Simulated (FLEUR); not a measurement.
# EuO: which magnetic order is lowest, part 2 of 2

Does EuO prefer parallel or opposed moments?

FLEUR MaX-R8.1; PBE with U = 6 eV on Eu f; all-electron FLAPW, Dirac cores, scalar-relativistic bands.

So far, largest spin moment in the muffin-tin sphere (μB): step 2 (run 1 (ferro +)) 6.95.

**3. Start 2: antiferro q=(0,1/2,1/2) +-**

Another pattern of signs weighs the neighbour shells otherwise.

This order needs a doubled cell of 4 atoms. The mesh is halved along the doubled vector, so that both cells sample the same points. The k list default-1 (kpts.xml, not shown) is a Γ-centred 10×5×10 mesh.

inp.xml reads:

```
<?xml version="1.0" encoding="UTF-8" standalone="no"?>
<fleurInput fleurInputVersion="0.39">
   <comment>
      EuO
   </comment>
   <calculationSetup>
      <cutoffs Kmax="3.6" Gmax="10.8" GmaxXC="10.8" numbands="0"/>
      <scfLoop itmax="120" minDistance="0.0001" maxIterBroyd="15" imix="Anderson" alpha="0.05" precondParam="0.0" spinf="2.0" sdNocoIR="T"/>
      <coreElectrons ctail="T" frcor="F" kcrel="0" coretail_lmax="0"/>
      <xcFunctional name="pbe" relativisticCorrections="F"/>
      <magnetism jspins="2"/>
      <soc l_soc="F" theta="0.0" phi="0.0" spav="F"/>
      <expertModes spex="0" secvar="F"/>
      <geometryOptimization l_f="F" forcealpha="1.0" forcemix="BFGS" epsdisp="0.00001" epsforce="0.00001"/>
      <ldaU l_linMix="F" mixParam="0.05" spinf="1.0"/>
   </calculationSetup>
   <cell>
      <bzIntegration valenceElectrons="46.0" mode="hist" fermiSmearingEnergy="0.00367493">
         <kPointListSelection listName="default-1"/>
         <xi:include xmlns:xi="http://www.w3.org/2001/XInclude" href="kpts.xml"> </xi:include>
      </bzIntegration>
      <xi:include xmlns:xi="http://www.w3.org/2001/XInclude" href="sym.xml"> </xi:include>
      <bulkLattice scale="1.0">
         <bravaisMatrix>
            <row-1>    0.0000000000000000     4.8602811061649698     4.8602811061649698</row-1>
            <row-2>    9.7205622123299396     0.0000000000000000     9.7205622123299396</row-2>
            <row-3>    9.7205622123299396     4.8602811061649698     4.8602811061649698</row-3>
         </bravaisMatrix>
      </bulkLattice>
   </cell>
   <atomSpecies>
      <species name="Europium (7.000" element="Eu" atomicNumber="63">
         <mtSphere radius="2.8" gridPoints="925" logIncrement="0.014"/>
         <atomicCutoffs lmax="10" lnonsphr="8"/>
         <electronConfig flipSpins="F">
            <coreConfig>(1s1/2) (2s1/2) (2p1/2) (2p3/2) (3s1/2) (3p1/2) (3p3/2) (4s1/2) (3d3/2) (3d5/2) (4p1/2) (4p3/2) (4d3/2) (4d5/2)</coreConfig>
            <valenceConfig>(5s1/2) (5p1/2) (5p3/2) (6s1/2) (4f5/2) (4f7/2)</valenceConfig>
            <stateOccupation state="(4f5/2)" spinUp="3.0" spinDown="0.0"/>
            <stateOccupation state="(4f7/2)" spinUp="4.0" spinDown="0.0"/>
         </electronConfig>
         <energyParameters s="6" p="6" d="5" f="4"/>
         <ldaU l="3" U="6.0" J="0.0" l_amf="F"/>
         <lo type="SCLO" l="0" n="5" eDeriv="0"/>
         <lo type="SCLO" l="1" n="5" eDeriv="0"/>
      </species>
      <species name="Europium (-7.000" element="Eu" atomicNumber="63">
         <mtSphere radius="2.8" gridPoints="925" logIncrement="0.014"/>
         <atomicCutoffs lmax="10" lnonsphr="8"/>
         <electronConfig flipSpins="F">
            <coreConfig>(1s1/2) (2s1/2) (2p1/2) (2p3/2) (3s1/2) (3p1/2) (3p3/2) (4s1/2) (3d3/2) (3d5/2) (4p1/2) (4p3/2) (4d3/2) (4d5/2)</coreConfig>
            <valenceConfig>(5s1/2) (5p1/2) (5p3/2) (6s1/2) (4f5/2) (4f7/2)</valenceConfig>
            <stateOccupation state="(4f5/2)" spinUp="0.0" spinDown="3.0"/>
            <stateOccupation state="(4f7/2)" spinUp="0.0" spinDown="4.0"/>
         </electronConfig>
         <energyParameters s="6" p="6" d="5" f="4"/>
         <ldaU l="3" U="6.0" J="0.0" l_amf="F"/>
         <lo type="SCLO" l="0" n="5" eDeriv="0"/>
         <lo type="SCLO" l="1" n="5" eDeriv="0"/>
      </species>
      <species name="Oxygen (O)" element="O" atomicNumber="8">
         <mtSphere radius="1.71" gridPoints="565" logIncrement="0.019"/>
         <atomicCutoffs lmax="6" lnonsphr="4"/>
         <electronConfig flipSpins="F">
            <coreConfig>(1s1/2)</coreConfig>
            <valenceConfig>(2s1/2) (2p1/2) (2p3/2)</valenceConfig>
            <stateOccupation state="(2p1/2)" spinUp="0.666667" spinDown="0.666667"/>
            <stateOccupation state="(2p3/2)" spinUp="1.333333" spinDown="1.333333"/>
         </electronConfig>
         <energyParameters s="2" p="2" d="3" f="4"/>
      </species>
   </atomSpecies>
   <atomGroups>
      <atomGroup species="Europium (7.000">
         <relPos label="                   1">.0000000000 .0000000000 .0000000000</relPos>
         <force calculate="T" relaxXYZ="TTT"/>
      </atomGroup>
      <atomGroup species="Europium (-7.000">
         <relPos label="                   2">.0000000000 1.000/2.000 .0000000000</relPos>
         <force calculate="T" relaxXYZ="TTT"/>
      </atomGroup>
      <atomGroup species="Oxygen (O)">
         <relPos label="                   3">1.000/2.000 .0000000000 1.000/2.000</relPos>
         <force calculate="T" relaxXYZ="TTT"/>
      </atomGroup>
      <atomGroup species="Oxygen (O)">
         <relPos label="                   4">1.000/2.000 1.000/2.000 1.000/2.000</relPos>
         <force calculate="T" relaxXYZ="TTT"/>
      </atomGroup>
   </atomGroups>
   <output dos="F" band="F" slice="F">
      <bandDOS minEnergy="-.5*Htr" maxEnergy="0.5*Htr" sigma="0.015" storeEVData="T"/>
      <plotting iplot="0" polar="F">
         <plot TwoD="T" vec1="  1.0  0.0  0.0" vec2="  0.0  1.0  0.0" vec3="  0.0  0.0  1.0" zero="  0.0  0.0  0.0" file="plot"/>
      </plotting>
      <moessbauerParams electricFieldGradient="F" isomerShift="F" coreHyperfine="F" valenceHyperfine="F"/>
   </output>
</fleurInput>
```

crystal.txt reads:

```
EuO
&input film=F cartesian=F /
0.00000000000  2.57195000000  2.57195000000
5.14390000000  0.00000000000  5.14390000000
5.14390000000  2.57195000000  2.57195000000
1.8897261246
1.0 1.0 1.0

4
63 0.00000000000  0.00000000000  0.00000000000 : 7.000
63 0.00000000000  0.50000000000  0.00000000000 : -7.000
8 0.50000000000  0.00000000000  0.50000000000
8 0.50000000000  0.50000000000  0.50000000000

&kpt div1=10 div2=5 div3=10 gamma=T /
```

Started as:

```console
OMP_NUM_THREADS=1 inpgen -f crystal.txt > inpgen.log  # inp.xml is then edited as shown
OMP_NUM_THREADS=1 mpirun -n 2 fleur_MPI > fleur.log
```

The program printed:

```text
[banner, memory and clock lines left out]
Welcome to FLEUR        (www.flapw.de)
      MaX-Release 8.1          (www.max-centre.eu)

 ========== k-point set info ==========
 Selected k-point list: default-1
 k-point list type: mesh
 0 x 0 x 0
 Number of k points: 142

 ------------Calculation Setup---------------------------
 Number of PE/node        :            2
 Number of OMP-threads    :            1
 k-points in parallel     :            2
 pe's per k-point         :            1
 No of k-point loops      :           71
 Eigenvalue solver        :       lapack
 Number of basis functions:          404
 Approximate size of matrices (H+S) per k-point:         0.002 GB
 no density matrix found ... skipping LDA+U
 Reset of history
 Iteration:     1   Distance:      54.29957650 me/bohr^3
 Iteration:     2   Distance:      15.83564988 me/bohr^3
 Iteration:     3   Distance:      13.24688729 me/bohr^3
 Iteration:     4   Distance:      13.69772188 me/bohr^3
 Iteration:     5   Distance:      11.84454423 me/bohr^3
 Iteration:     6   Distance:       5.56852484 me/bohr^3
 Iteration:     7   Distance:       2.41415069 me/bohr^3
 Iteration:     8   Distance:       1.34290672 me/bohr^3
 Iteration:     9   Distance:       0.77223730 me/bohr^3
 Iteration:    10   Distance:       0.26793754 me/bohr^3
 Iteration:    11   Distance:       0.15752080 me/bohr^3
 Iteration:    12   Distance:       0.05931864 me/bohr^3
 Iteration:    13   Distance:       0.01280292 me/bohr^3
 Iteration:    14   Distance:       0.01785935 me/bohr^3
 Iteration:    15   Distance:       0.01181600 me/bohr^3
 Iteration:    16   Distance:       0.00343418 me/bohr^3
 Iteration:    17   Distance:       0.00283227 me/bohr^3
 Iteration:    18   Distance:       0.00136448 me/bohr^3
 Iteration:    19   Distance:       0.00056529 me/bohr^3
 Iteration:    20   Distance:       0.00023864 me/bohr^3
 Iteration:    21   Distance:       0.00012929 me/bohr^3
 Iteration:    22   Distance:       0.00005088 me/bohr^3

 ********************************************************************
 Run finished successfully
 Stop message:
   all done
 ********************************************************************

--- out.xml (last complete iteration) ---
<iteration numberForCurrentRun="   22" overallNumber="   22">
         [... left out ...]
         <bandgap value="0.7643058624" units="eV"/>
         <sumValenceSingleParticleEnergies value="-2.9945992901" units="Htr"/>
         <FermiEnergy value="0.3271609387" units="Htr"/>
         <valenceDensity>
            <mtCharges spin="1">
               <mtCharge atomType="1" total="11.1086297" s="1.0459690" p="2.9490670" d="0.2117908" f="6.8927032"/>
               <mtCharge atomType="2" total="4.1857282" s="1.0383057" p="2.9200309" d="0.1806676" f="0.0374667"/>
               <mtCharge atomType="3" total="2.7252824" s="0.8309831" p="1.8913387" d="0.0024445" f="0.0004269"/>
               <mtCharge atomType="4" total="2.6940007" s="0.8291211" p="1.8611854" d="0.0030644" f="0.0005241"/>
            </mtCharges>
            <mtCharges spin="2">
               <mtCharge atomType="1" total="4.1857282" s="1.0383057" p="2.9200309" d="0.1806676" f="0.0374667"/>
               <mtCharge atomType="2" total="11.1086297" s="1.0459690" p="2.9490670" d="0.2117908" f="6.8927032"/>
               <mtCharge atomType="3" total="2.6940007" s="0.8291211" p="1.8611854" d="0.0030644" f="0.0005241"/>
               <mtCharge atomType="4" total="2.7252824" s="0.8309831" p="1.8913387" d="0.0024445" f="0.0004269"/>
            </mtCharges>
            <spinDependentCharge spin="1" total="23.0000000" interstitial="2.2863591" mtSpheres="20.7136409"/>
            <spinDependentCharge spin="2" total="23.0000000" interstitial="2.2863591" mtSpheres="20.7136409"/>
            <totalCharge value="46.0000000000"/>
         </valenceDensity>
         [... left out ...]
         <magneticMomentsInMTSpheres units="muBohr">
            <globalMagMoment atomType="1" vec="0.00000   0.00000   6.92290"/>
            <localMagMoment atomType="1" vec="0.00000   0.00000   6.92290"/>
            <globalMagMoment atomType="2" vec="0.00000   0.00000  -6.92290"/>
            <localMagMoment atomType="2" vec="0.00000   0.00000  -6.92290"/>
            <globalMagMoment atomType="3" vec="0.00000   0.00000   0.03128"/>
            <localMagMoment atomType="3" vec="0.00000   0.00000   0.03128"/>
            <globalMagMoment atomType="4" vec="0.00000   0.00000  -0.03128"/>
            <localMagMoment atomType="4" vec="0.00000   0.00000  -0.03128"/>
         </magneticMomentsInMTSpheres>
         [... left out ...]
         <totalEnergy value="   -21855.6890226237" units="Htr">
            <sumOfEigenvalues value="   -13412.2033503268">
               <coreElectrons value="-13409.2087510367"/>
               <valenceElectrons value="-2.9945992901"/>
            </sumOfEigenvalues>
            <densityCoulombPotentialIntegral value="-36504.3593961054"/>
            <densityEffectivePotentialIntegral value="-37163.6738675627"/>
            <chargeDenXCDenIntegral value="-504.7203887150"/>
            <FockExchangeEnergyValence value="0.0000000000"/>
            <FockExchangeEnergyCore value="0.0000000000"/>
         [... left out ...]
            <dftUCorrection value="-1.4966104710"/>
            <tkbTimesEntropy value="0.0000608325"/>
            <freeEnergy value="-21855.6890834563"/>
            <extrapolationTo0K value="-21855.6890530400"/>
         </totalEnergy>
         [... left out ...]
         <ldaUDensityMatrixConvergence>
            <distance spin="1" distance="0.000002"/>
            <distance spin="2" distance="0.000002"/>
         </ldaUDensityMatrixConvergence>
         <densityConvergence units="me/bohr^3">
            <chargeDensity spin="1" distance="0.0000343543"/>
            <chargeDensity spin="2" distance="0.0000343543"/>
            <overallChargeDensity distance="0.0000461800"/>
            <spinDensity distance="0.0000508751"/>
         </densityConvergence>
      </iteration>
```

Run time: 5.3 min. Hardware: 2 MPI ranks of AMD EPYC 7R43, shared host; peak memory 0.32 GiB.

Spin moment in the muffin-tin sphere by atom:

```tsv
atom	spin moment in the muffin-tin sphere (μB)
Eu1	6.92
Eu2	-6.92
O3	0.03
O4	-0.03
```

This step gave:

```
free energy                                                       : -594723.5973 eV
program's band gap on this mesh (in a metal only a level spacing) : 0.7643 eV
magnetization                                                     : 0 μB
final state                                                       : antiferromagnetic
```

It lies 22.6 meV a seeded atom over the first start, and its largest moment is 6.92 μB against 6.95 μB.

**4. Start 3: antiferro q=(0,0,1/2) +-**

An opposed order shows whether neighbours prefer unlike signs.

The cell is doubled to 4 atoms to hold this order. The mesh is halved along the doubled vector, so that both cells sample the same points. The k list default-1 (kpts.xml, not shown) is a Γ-centred 10×10×5 mesh.

inp.xml, as its differences from that of step 3:

```diff
@@ -25,4 +25,4 @@
             <row-1>    0.0000000000000000     4.8602811061649698     4.8602811061649698</row-1>
-            <row-2>    9.7205622123299396     0.0000000000000000     9.7205622123299396</row-2>
-            <row-3>    9.7205622123299396     4.8602811061649698     4.8602811061649698</row-3>
+            <row-2>    4.8602811061649698     0.0000000000000000     4.8602811061649698</row-2>
+            <row-3>    9.7205622123299396     9.7205622123299396     0.0000000000000000</row-3>
          </bravaisMatrix>
@@ -77,3 +77,3 @@
       <atomGroup species="Europium (-7.000">
-         <relPos label="                   2">.0000000000 1.000/2.000 .0000000000</relPos>
+         <relPos label="                   2">.0000000000 .0000000000 1.000/2.000</relPos>
          <force calculate="T" relaxXYZ="TTT"/>
@@ -81,7 +81,4 @@
       <atomGroup species="Oxygen (O)">
-         <relPos label="                   3">1.000/2.000 .0000000000 1.000/2.000</relPos>
-         <force calculate="T" relaxXYZ="TTT"/>
-      </atomGroup>
-      <atomGroup species="Oxygen (O)">
-         <relPos label="                   4">1.000/2.000 1.000/2.000 1.000/2.000</relPos>
+         <relPos label="                   3">1.000/2.000 1.000/2.000 1.000/4.000</relPos>
+         <relPos label="                   4">1.000/2.000 1.000/2.000 -1.000/4.000</relPos>
          <force calculate="T" relaxXYZ="TTT"/>
```

crystal.txt reads:

```
EuO
&input film=F cartesian=F /
0.00000000000  2.57195000000  2.57195000000
2.57195000000  0.00000000000  2.57195000000
5.14390000000  5.14390000000  0.00000000000
1.8897261246
1.0 1.0 1.0

4
63 0.00000000000  0.00000000000  0.00000000000 : 7.000
63 0.00000000000  0.00000000000  0.50000000000 : -7.000
8 0.50000000000  0.50000000000  0.25000000000
8 0.50000000000  0.50000000000  0.75000000000

&kpt div1=10 div2=10 div3=5 gamma=T /
```

The program printed:

```text
[banner, memory and clock lines left out]
Welcome to FLEUR        (www.flapw.de)
      MaX-Release 8.1          (www.max-centre.eu)

 ========== k-point set info ==========
 Selected k-point list: default-1
 k-point list type: mesh
 0 x 0 x 0
 Number of k points: 142

 [... set-up left out ...]
 no density matrix found ... skipping LDA+U
 Reset of history
 Iteration:     1   Distance:      53.75332900 me/bohr^3
 Iteration:     2   Distance:      15.76078705 me/bohr^3
 Iteration:     3   Distance:      13.20636905 me/bohr^3
[...]
[... left out ...]
            <freeEnergy value="-21855.6892954336"/>
            <extrapolationTo0K value="-21855.6892675095"/>
         </totalEnergy>
         [... left out ...]
         <ldaUDensityMatrixConvergence>
            <distance spin="1" distance="0.000002"/>
            <distance spin="2" distance="0.000002"/>
         </ldaUDensityMatrixConvergence>
         <densityConvergence units="me/bohr^3">
            <chargeDensity spin="1" distance="0.0000516459"/>
            <chargeDensity spin="2" distance="0.0000516459"/>
            <overallChargeDensity distance="0.0000928242"/>
            <spinDensity distance="0.0000453084"/>
         </densityConvergence>
      </iteration>
```

The job ended after 4.5 min (2 MPI ranks; peak memory 0.31 GiB).

Spin moment in the muffin-tin sphere by atom:

```tsv
atom	spin moment in the muffin-tin sphere (μB)
Eu1	6.93
Eu2	-6.93
O3	0.00
O4	0.00
```

Numbers from this step:

* free energy: -594723.6031 eV
* program's band gap on this mesh (in a metal only a level spacing): 0.9202 eV
* magnetization: 0 μB
* final state: antiferromagnetic

It lies 19.7 meV a seeded atom over the first start, and its largest moment is 6.93 μB against 6.95 μB.

**5. Energies of the orders**

Free energies are divided by the number of seeded atoms, so that cells of unlike size compare. Wavevectors q in the names are fractions of the primitive cell's reciprocal vectors.

Orders:

```tsv
start	final state	typed order kept	energy over the lowest (meV a seeded atom)	largest sphere moment (μB)	net moment (μB a primitive cell)	mesh matched	CPU time (s)
ferro +	ferromagnetic, with opposed induced moments	yes	0	6.951	7	yes	63.46
antiferro q=(0,1/2,1/2) +-	antiferromagnetic	yes	22.6	6.923	0	yes	630.8
antiferro q=(0,0,1/2) +-	antiferromagnetic	yes	19.71	6.933	0	yes	534
```

**6. Outcome**

| Item | Value |
| --- | --- |
| lowest state found | ferromagnetic (typed ferro +) |
| largest site spin moment | 6.95 μB |
| next finished state | antiferromagnetic, 19.7 meV a seeded atom higher |

**Reading.** The lowest state found is ferromagnetic, reached from the start ferro +, with moments up to 6.95 μB. The next finished state costs 20 meV a seeded atom. Only 3 starts were tried; other patterns of signs, canted and longer-period orders were not. The f shell is half filled, so the spin-only picture is fair.

[Logs and program files are shortened in this print: banners, set-up blocks, solver, clock and traceback lines can be left out without a mark of their own.]

[Logs are printed without paths, hosts, clocks, repeated set-up lines and the standing remarks that a program may print on its own settings, such as how far it seeks lower states.]

[Hosts, paths, dates, database ids (printed as entryN), source tags and the programs' standing remarks are cut or masked in the printed files.]

[Where a cell is said to come from a database of computed structures, the database is the Materials Project.]
